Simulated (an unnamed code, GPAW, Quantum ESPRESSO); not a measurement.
# Angle-resolved view of monolayer VO2F, part 7 of 10

Aim: the bands that angle-resolved photoemission would see on monolayer VO2F, and the vacuum level.

unnamed code, Quantum ESPRESSO 7.5 and GPAW 26.7.0; DFT, PBEsol+U, plane-wave PAW, default files, scalar-relativistic (the session's first sound run).

So far, gap on the k-mesh (eV): step 3 (relaxation, PBEsol+U) 2.64; step 4 (bands by layer, PBEsol+U) 2.64; step 5 (with LDA, LDA+U) 2.58; step 6 (Quantum ESPRESSO: self-consistent run) 2.63.

### 9. Quantum ESPRESSO: bands

Level of this step: DFT, PBEsol+U, plane waves, ultrasoft GBRV pseudopotentials, scalar-relativistic (Quantum ESPRESSO).

The bands are solved at chosen points on the fixed potential, and their plane-wave coefficients give each state's share by layer.

Contents of bands.in:

```
&control
  calculation = 'bands'
  prefix = 'pes'
  outdir = './tmp'
  pseudo_dir = './pp'
  verbosity = 'high'
  tefield = .true.
  dipfield = .true.
/
&system
  ibrav = 0
  nat = 4
  ntyp = 3
  ecutwfc = 40.0
  ecutrho = 200.0
  occupations = 'smearing'
  nbnd = 25
  smearing = 'fd'
  degauss = 0.00147
  nspin = 2
  starting_magnetization(3) = 0.154
  edir = 3
  emaxpos = 0.98
  eopreg = 0.04
  eamp = 0.0
/
&electrons
  conv_thr = 4e-09
  mixing_beta = 0.3
  electron_maxstep = 120
  mixing_mode = 'local-TF'
  diago_full_acc = .true.
/
ATOMIC_SPECIES
F 18.9984 f_pbesol_v1.4.uspp.F.UPF
O 15.9990 o_pbesol_v1.2.uspp.F.UPF
V 50.9415 v_pbesol_v1.4.uspp.F.UPF
CELL_PARAMETERS angstrom
 3.128476171 -0.000000000 -0.000000000
 -0.000000000 4.131999526 0.000000000
 -0.000000000 0.000000000 17.453189806
ATOMIC_POSITIONS crystal
F 0.500000000 0.634205372 0.568841689
O 0.500000000 0.155785022 0.472569187
V 0.500000000 0.540686282 0.472814769
O -0.000000000 0.642542781 0.429965237
K_POINTS crystal
48
 0.50000000 0.00000000 0.00000000 1
 0.46428571 0.00000000 0.00000000 1
 0.42857143 0.00000000 0.00000000 1
 0.39285714 0.00000000 0.00000000 1
 0.35714286 0.00000000 0.00000000 1
 0.32142857 0.00000000 0.00000000 1
 ! [... 40 more points ...]
 0.50000000 0.10000000 0.00000000 1
 0.50000000 0.05000000 0.00000000 1
HUBBARD (ortho-atomic)
U V-3d 3.25
```

The run is started by

```console
> OMP_NUM_THREADS=1 mpirun -n 4 pw.x -nk 4 -in bands.in > bands.out
```

Output:

```text
[banner, memory and clock lines left out]
Program PWSCF v.7.5 starts

          URL

     Presently no symmetry can be used with electric field

     Atomic positions and unit cell read from directory:
     ./tmp/pes.save/

     G-vector sticks info

     bravais-lattice index     =            0
     lattice parameter (alat)  =       5.9120  a.u.
     unit-cell volume          =    1522.5253 (a.u.)^3
     number of atoms/cell      =            4
     number of atomic types    =            3
     number of electrons       =        32.00
     number of Kohn-Sham states=           25
     kinetic-energy cutoff     =      40.0000  Ry
     charge density cutoff     =     200.0000  Ry
     Exchange-correlation= SLA  PW   PSX  PSC
                           (   1   4  10   8   0   0   0)
     Hubbard projectors: ortho-atomic
     Hubbard parameters of DFT+U (Dudarev formulation) in eV:
     U(V-3d) =  3.2500

     Internal variables: lda_plus_u =T, lda_plus_u_kind = 0

     Internal variables: orbital_resolved =F, hub_pot_fix =F, apply_U = F

     celldm(1)=   5.911963  celldm(2)=   0.000000  celldm(3)=   0.000000
     celldm(4)=   0.000000  celldm(5)=   0.000000  celldm(6)=   0.000000

     crystal axes: (cart. coord. in units of alat)
               a(1) = (   1.000000  -0.000000  -0.000000 )
               a(2) = (  -0.000000   1.320771   0.000000 )
               a(3) = (  -0.000000   0.000000   5.578815 )

     reciprocal axes: (cart. coord. in units 2 pi/alat)
               b(1) = (  1.000000  0.000000  0.000000 )
               b(2) = (  0.000000  0.757134  0.000000 )
               b(3) = (  0.000000  0.000000  0.179250 )

     PseudoPot. # 1 for F  read from file:
     ./pp/f_pbesol_v1.4.uspp.F.UPF
     Pseudo is Ultrasoft, Zval =  7.0
     Generated by new atomic code, or converted to UPF format
     Using radial grid of  799 points,  4 beta functions with:
                l(1) =   0
                l(2) =   0
                l(3) =   1
                l(4) =   1
     Q(r) pseudized with  8 coefficients,  rinner =    0.950   0.950   0.950

     PseudoPot. # 2 for O  read from file:
     ./pp/o_pbesol_v1.2.uspp.F.UPF
     Pseudo is Ultrasoft + core correction, Zval =  6.0
     Generated by new atomic code, or converted to UPF format
     Using radial grid of  737 points,  5 beta functions with:
                l(1) =   0
                l(2) =   0
                l(3) =   1
                l(4) =   1
                l(5) =   2
     Q(r) pseudized with  8 coefficients,  rinner =    0.900   0.900   0.900
                                                       0.900   0.900

     PseudoPot. # 3 for V  read from file:
     ./pp/v_pbesol_v1.4.uspp.F.UPF
     Pseudo is Ultrasoft + core correction, Zval = 13.0
     Generated by new atomic code, or converted to UPF format
     Using radial grid of  853 points,  6 beta functions with:
                l(1) =   0
                l(2) =   0
                l(3) =   1
                l(4) =   1
                l(5) =   2
                l(6) =   2
     Q(r) pseudized with  8 coefficients,  rinner =    1.100   1.100   1.100
                                                       1.100   1.100

     atomic species   valence    mass     pseudopotential
     F                 7.00    18.99840     F ( 1.00)
     O                 6.00    15.99900     O ( 1.00)
     V                13.00    50.94150     V ( 1.00)

     Starting magnetic structure
     atomic species   magnetization
     F               0.000
     O               0.000
     V               0.154

     No symmetry found

                                    s                        frac. trans.

      isym =  1     identity

 cryst.   s( 1) = (     1          0          0      )
                  (     0          1          0      )
                  (     0          0          1      )

 cart.    s( 1) = (  1.0000000  0.0000000  0.0000000 )
                  (  0.0000000  1.0000000  0.0000000 )
                  (  0.0000000  0.0000000  1.0000000 )

   Cartesian axes

     site n.     atom                  positions (alat units)
         1        F      tau(   1) = (   0.5000000   0.8376398   3.1734626  )
         2        O      tau(   2) = (   0.5000000   0.2057563   2.6363761  )
         3        V      tau(   3) = (   0.5000000   0.7141226   2.6377461  )
         4        O      tau(   4) = (  -0.0000000   0.8486517   2.3986965  )

   Crystallographic axes

     site n.     atom                  positions (cryst. coord.)
         1        F      tau(   1) = (  0.5000000  0.6342054  0.5688417  )
         2        O      tau(   2) = (  0.5000000  0.1557850  0.4725692  )
         3        V      tau(   3) = (  0.5000000  0.5406863  0.4728148  )
         4        O      tau(   4) = (  0.0000000  0.6425428  0.4299652  )

     number of k points=    48  Fermi-Dirac smearing, width (Ry)=  0.0015
                       cart. coord. in units 2pi/alat
        k(    1) = (   0.5000000   0.0000000   0.0000000), wk =   0.0208333
        k(    2) = (   0.4642857   0.0000000   0.0000000), wk =   0.0208333
        k(    3) = (   0.4285714   0.0000000   0.0000000), wk =   0.0208333
        k(    4) = (   0.3928571   0.0000000   0.0000000), wk =   0.0208333
        k(    5) = (   0.3571429   0.0000000   0.0000000), wk =   0.0208333
        k(    6) = (   0.3214286   0.0000000   0.0000000), wk =   0.0208333
        k(    7) = (   0.2857143   0.0000000   0.0000000), wk =   0.0208333
        k(    8) = (   0.2500000   0.0000000   0.0000000), wk =   0.0208333
        k(    9) = (   0.2142857   0.0000000   0.0000000), wk =   0.0208333
        k(   10) = (   0.1785714   0.0000000   0.0000000), wk =   0.0208333
        k(   11) = (   0.1428571   0.0000000   0.0000000), wk =   0.0208333
        k(   12) = (   0.1071429   0.0000000   0.0000000), wk =   0.0208333
        k(   13) = (   0.0714286   0.0000000   0.0000000), wk =   0.0208333
        k(   14) = (   0.0357143   0.0000000   0.0000000), wk =   0.0208333
        k(   15) = (   0.0000000   0.0000000   0.0000000), wk =   0.0208333
        k(   16) = (   0.0000000   0.0378567   0.0000000), wk =   0.0208333
[...]
cryst. coord.
[...]
k(   41) = (   0.5000000   0.4000000   0.0000000), wk =   0.0208333
        k(   42) = (   0.5000000   0.3500000   0.0000000), wk =   0.0208333
        k(   43) = (   0.5000000   0.3000000   0.0000000), wk =   0.0208333
        k(   44) = (   0.5000000   0.2500000   0.0000000), wk =   0.0208333
        k(   45) = (   0.5000000   0.2000000   0.0000000), wk =   0.0208333
        k(   46) = (   0.5000000   0.1500000   0.0000000), wk =   0.0208333
[...]
HUBBARD ENERGY =    0.2594  (Ry)

     Adding external electric field

     Computed dipole along edir(3) :
        Elec. dipole         -0.1227 Ry au,         -0.3119 Debye
        Ion. dipole          -0.1242 Ry au,         -0.3157 Debye
        Dipole               -0.1810 Ry au,         -0.4601 Debye
        Dipole field         -0.0015 Ry au,

        Potential amp.        0.0946 Ry
        Total length         31.6625 bohr

     Adding external electric field

     Computed dipole along edir(3) :
        Elec. dipole         -0.1227 Ry au,         -0.3119 Debye
        Ion. dipole          -0.1242 Ry au,         -0.3157 Debye
        Dipole               -0.1810 Ry au,         -0.4601 Debye
        Dipole field         -0.0015 Ry au,

        Potential amp.        0.0946 Ry
        Total length         31.6625 bohr

     STARTING HUBBARD OCCUPATIONS:

     =================== HUBBARD OCCUPATIONS ===================
     ------------------------ ATOM    3 ------------------------
     Tr[ns(  3)] (up, down, total) =   1.62262  1.62276  3.24538
     Atomic magnetic moment for atom   3 =  -0.00014
     SPIN  1
     eigenvalues:
       0.274  0.277  0.330  0.348  0.393
     eigenvectors (columns):
       0.857 -0.000 -0.391  0.000  0.336
       0.000  0.988  0.000  0.155  0.000
       0.405 -0.000  0.914 -0.000  0.029
      -0.318  0.000  0.111 -0.000  0.942
       0.000 -0.155  0.000  0.988  0.000
     occupation matrix ns (before diag.):
       0.296 -0.000 -0.019  0.035 -0.000
      -0.000  0.279  0.000  0.000  0.011
      -0.019  0.000  0.321  0.009 -0.000
       0.035  0.000  0.009  0.380  0.000
      -0.000  0.011 -0.000  0.000  0.346
     SPIN  2
     eigenvalues:
       0.274  0.277  0.330  0.348  0.393
     eigenvectors (columns):
       0.857 -0.000  0.390 -0.000 -0.336
       0.000  0.988  0.000  0.155 -0.000
       0.405 -0.000 -0.914  0.000 -0.029
      -0.318  0.000 -0.111 -0.000 -0.941
      -0.000 -0.155  0.000  0.988 -0.000
     occupation matrix ns (before diag.):
       0.296 -0.000 -0.019  0.035  0.000
      -0.000  0.279  0.000 -0.000  0.011
      -0.019  0.000  0.321  0.009  0.000
       0.035 -0.000  0.009  0.380  0.000
       0.000  0.011  0.000  0.000  0.346

     Number of occupied Hubbard levels =    3.2454

     Atomic wfc used for Hubbard projectors are orthogonalized

     Starting wfcs are   22 randomized atomic wfcs +    3 random wfcs

     Band Structure Calculation
     Davidson diagonalization with overlap

     Computing kpt #:     1  of    24 on this pool

     Computing kpt #:     2  of    24 on this pool

     Computing kpt #:     3  of    24 on this pool

     Computing kpt #:     4  of    24 on this pool

     Computing kpt #:     5  of    24 on this pool

     Computing kpt #:     6  of    24 on this pool

     Computing kpt #:     7  of    24 on this pool

     Computing kpt #:     8  of    24 on this pool

     Computing kpt #:     9  of    24 on this pool

     Computing kpt #:    10  of    24 on this pool

     Computing kpt #:    11  of    24 on this pool

     Computing kpt #:    12  of    24 on this pool

     Computing kpt #:    13  of    24 on this pool

     Computing kpt #:    14  of    24 on this pool

     Computing kpt #:    15  of    24 on this pool

     Computing kpt #:    16  of    24 on this pool

     Computing kpt #:    17  of    24 on this pool

     Computing kpt #:    18  of    24 on this pool

     Computing kpt #:    19  of    24 on this pool

     Computing kpt #:    20  of    24 on this pool

     Computing kpt #:    21  of    24 on this pool

     Computing kpt #:    22  of    24 on this pool

     Computing kpt #:    23  of    24 on this pool

     Computing kpt #:    24  of    24 on this pool

     ethr =  1.25E-11,  avg # of iterations = 48.8

     End of band structure calculation

 ------ SPIN UP ------------

          k = 0.5000 0.0000 0.0000 (  6504 PWs)   bands (ev):

   -69.8699 -44.0026 -43.9657 -43.9307 -26.8553 -21.6952 -21.3274  -9.5003
    -9.2481  -9.2429  -8.5498  -8.4567  -7.1076  -6.9799  -6.9297  -6.5955
    -2.9452  -2.6808  -1.3240  -1.2767  -0.8132   4.9228   5.2235   5.8006
     6.1440

          k = 0.4643 0.0000 0.0000 (  6540 PWs)   bands (ev):

   -69.8701 -44.0031 -43.9633 -43.9307 -26.8564 -21.7069 -21.3240  -9.5104
    -9.3073  -9.1721  -8.5342  -8.4573  -7.1270  -6.9748  -6.9286  -6.6187
    -2.9240  -2.6374  -1.4258  -1.1821  -0.8052   4.5577   5.5495   5.5569
     5.7753

          k = 0.4286 0.0000 0.0000 (  6532 PWs)   bands (ev):

   -69.8706 -44.0042 -43.9567 -43.9304 -26.8594 -21.7401 -21.3153  -9.5388
    -9.3533  -9.0913  -8.4994  -8.4487  -7.1710  -6.9866  -6.9242  -6.6707
    -2.8637  -2.5136  -1.5471  -1.0821  -0.7787   4.1006   5.1265   5.2304
     6.1552

          k = 0.3929 0.0000 0.0000 (  6538 PWs)   bands (ev):

   -69.8714 -44.0057 -43.9475 -43.9289 -26.8642 -21.7902 -21.3049  -9.5785
    -9.3857  -9.0046  -8.4924  -8.3892  -7.2280  -7.0390  -6.9399  -6.6995
    -2.7728  -2.3309  -1.6565  -1.0023  -0.7296   3.6661   4.6844   4.8180
     6.0590

          k = 0.3571 0.0000 0.0000 (  6522 PWs)   bands (ev):

   -69.8725 -44.0073 -43.9405 -43.9219 -26.8707 -21.8524 -21.2955  -9.6187
    -9.4106  -8.9123  -8.5034  -8.2953  -7.3069  -7.1326  -6.9722  -6.6797
    -2.6629  -2.1406  -1.7166  -0.9402  -0.6599   3.2611   4.2636   4.4328
     5.7042

          k = 0.3214 0.0000 0.0000 (  6522 PWs)   bands (ev):

   -69.8737 -44.0090 -43.9388 -43.9070 -26.8784 -21.9225 -21.2890  -9.6513
[...]
5.3645

          k = 0.2857 0.0000 0.0000 (  6514 PWs)   bands (ev):

[...]
5.0516

          k = 0.2500 0.0000 0.0000 (  6506 PWs)   bands (ev):

[...]
4.7688

          k = 0.2143 0.0000 0.0000 (  6486 PWs)   bands (ev):

[...]
4.5182

          k = 0.1786 0.0000 0.0000 (  6476 PWs)   bands (ev):

[...]
4.3015

          k = 0.1429 0.0000 0.0000 (  6456 PWs)   bands (ev):

[...]
4.1207

          k = 0.1071 0.0000 0.0000 (  6460 PWs)   bands (ev):

[...]
3.9777

          k = 0.0714 0.0000 0.0000 (  6454 PWs)   bands (ev):

[...]
3.8741

          k = 0.0357 0.0000 0.0000 (  6473 PWs)   bands (ev):

[...]
3.8113

          k = 0.0000 0.0000 0.0000 (  6487 PWs)   bands (ev):

[...]
3.7903

          k = 0.0000 0.0379 0.0000 (  6469 PWs)   bands (ev):

[...]
3.8114

[...]
------ SPIN DOWN ----------

[...]
k = 0.5000 0.3029 0.0000 (  6532 PWs)   bands (ev):

[...]
7.3984

          k = 0.5000 0.2650 0.0000 (  6516 PWs)   bands (ev):

[...]
7.1658

          k = 0.5000 0.2271 0.0000 (  6544 PWs)   bands (ev):

[...]
6.8947

          k = 0.5000 0.1893 0.0000 (  6524 PWs)   bands (ev):

[...]
6.6650

          k = 0.5000 0.1514 0.0000 (  6516 PWs)   bands (ev):

[...]
6.4772

          k = 0.5000 0.1136 0.0000 (  6494 PWs)   bands (ev):

[...]
-9.3010  -9.2701  -8.7101  -8.5931  -7.4401  -6.8819  -6.8712  -6.4143
    -2.8679  -2.6636  -1.3112  -1.1974  -0.4206   5.0915   5.4057   5.8883
     6.3313

          k = 0.5000 0.0757 0.0000 (  6522 PWs)   bands (ev):

   -69.8700 -44.0027 -43.9658 -43.9317 -26.8547 -21.6941 -21.3038  -9.4993
    -9.2703  -9.2552  -8.6335  -8.5207  -7.2532  -6.9214  -6.9183  -6.5175
    -2.9067  -2.6732  -1.2927  -1.2470  -0.6454   4.9978   5.3047   5.8403
     6.2272

          k = 0.5000 0.0379 0.0000 (  6534 PWs)   bands (ev):

   -69.8700 -44.0027 -43.9658 -43.9311 -26.8552 -21.6949 -21.3213  -9.5001
    -9.2535  -9.2460  -8.5731  -8.4734  -7.1383  -6.9619  -6.9346  -6.5769
    -2.9349  -2.6790  -1.2999  -1.2809  -0.7739   4.9415   5.2438   5.8106
     6.1648

     XML data file, pseudopotentials, collected wavefunctions

     Hubbard U routines
```

A(k,E), total, spin up over k along the path and E. Zero: valence-band maximum.

Ten even steps from '0' (0.04 eV⁻¹) to '9' (3.77 eV⁻¹), each cell a mean:
```
654341100000000011244444455566
234421111122333333333332222222
124455444444443334455532222111
553211222221000000001245555555
110000000000000000000000011112
000000000000000000000000000000
000000000000000000000000000000
000000000000000000000000000000
000000000000000012222222110000
000000000012233332111222333110
443333444554333322223344444554
999766665555555543223443344689
234665444432222224543111112432
233568776665555555333322333222
666666666664333333444444445666
775433344567765556677889999877
455555655556799888888888876554
001111110011112222221111111000
000000000000000000000000000000
000000000000000000000000000000
000000000000000000000000000000
000000000000000000000000000000
```
Columns: k along the path (Å⁻¹) from 0 to 3.53; rows upwards: E (eV) from -6.94 to 4.62.

Peaks of A(k,E) at the labelled points: for each region the eleven nearest the zero at most, each over 6 % of that point's highest, and the highest may be left out; weight and spread sum the levels within three half widths or 0.3 eV, so near peaks share levels. Peaks of the spectral function, the first 40 of 96 rows:

```csv
point,weight on,E (eV),A (1/eV),weight near the peak,rms spread of levels (eV)
X,total,-3.68,8.152,6,0.12
X,total,-2.94,6.808,4,0.047
X,total,-1.4,9.315,8,0.189
X,total,2.84,4.679,4,0.132
X,total,4.28,6.88,6,0.23
X,top,-3.7,0.716,0.593,0.127
X,top,-2.9,0.233,0.116,0.022
X,top,-1.38,0.147,0.09,0.052
X,top,2.88,0.062,0.047,0.128
X,top,4.26,0.132,0.105,0.221
X,middle,-3.68,1.629,1.147,0.121
X,middle,-2.96,2.226,1.335,0.042
X,middle,-1.44,3.46,2.745,0.16
X,middle,2.84,2.215,1.885,0.132
X,middle,4.28,3.15,2.879,0.235
X,bottom,-3.72,0.155,0.126,0.128
X,bottom,-2.96,0.081,0.038,0.039
X,bottom,-1.4,0.498,0.481,0.199
X,bottom,-1.04,0.42,0.481,0.199
X,bottom,2.64,0.175,0.119,0.1
X,bottom,4.28,0.259,0.189,0.181
Γ,total,-3.94,6.399,4,0.059
Γ,total,-3.08,5.677,4,0.116
Γ,total,-2.34,7.292,4,0.001
Γ,total,-1.64,4.645,4,0.225
Γ,total,-1.14,5.589,6,0.278
Γ,total,3.04,3.722,4,0.254
Γ,total,3.54,3.75,4,0.254
Γ,top,-4,0.713,0.44,0.018
Γ,top,-3.18,0.256,0.171,0.116
Γ,top,-2.36,0.238,0.127,0
Γ,top,-1.66,0.123,0.063,0.103
Γ,top,3.54,0.061,0.048,0.234
Γ,middle,-3.94,1.252,0.756,0.058
Γ,middle,-3.18,1.352,0.939,0.115
Γ,middle,-2.34,1.81,0.946,0.001
Γ,middle,-1.64,1.967,2.087,0.222
Γ,middle,-1.18,2.652,2.669,0.259
Γ,middle,3.04,2.081,2.035,0.252
Γ,middle,3.52,1.692,2.035,0.252
```

Levels are drawn here with a half width of 0.2 eV, so heights of A(k,E) don't compare between steps with other widths.

[end of part 7 of 10]

[Logs are printed without paths, hosts, clocks, repeated set-up lines and the standing remarks that a program may print on its own settings, such as how far it seeks lower states.]

[Hosts, paths, dates, database ids (printed as entryN), source tags and the programs' standing remarks are cut or masked in the printed files.]

[Maps of the electrostatic potential energy from the unnamed code leave out the sawtooth potential of an applied field or a dipole correction, so their vacuum need not be flat; work functions include it.]
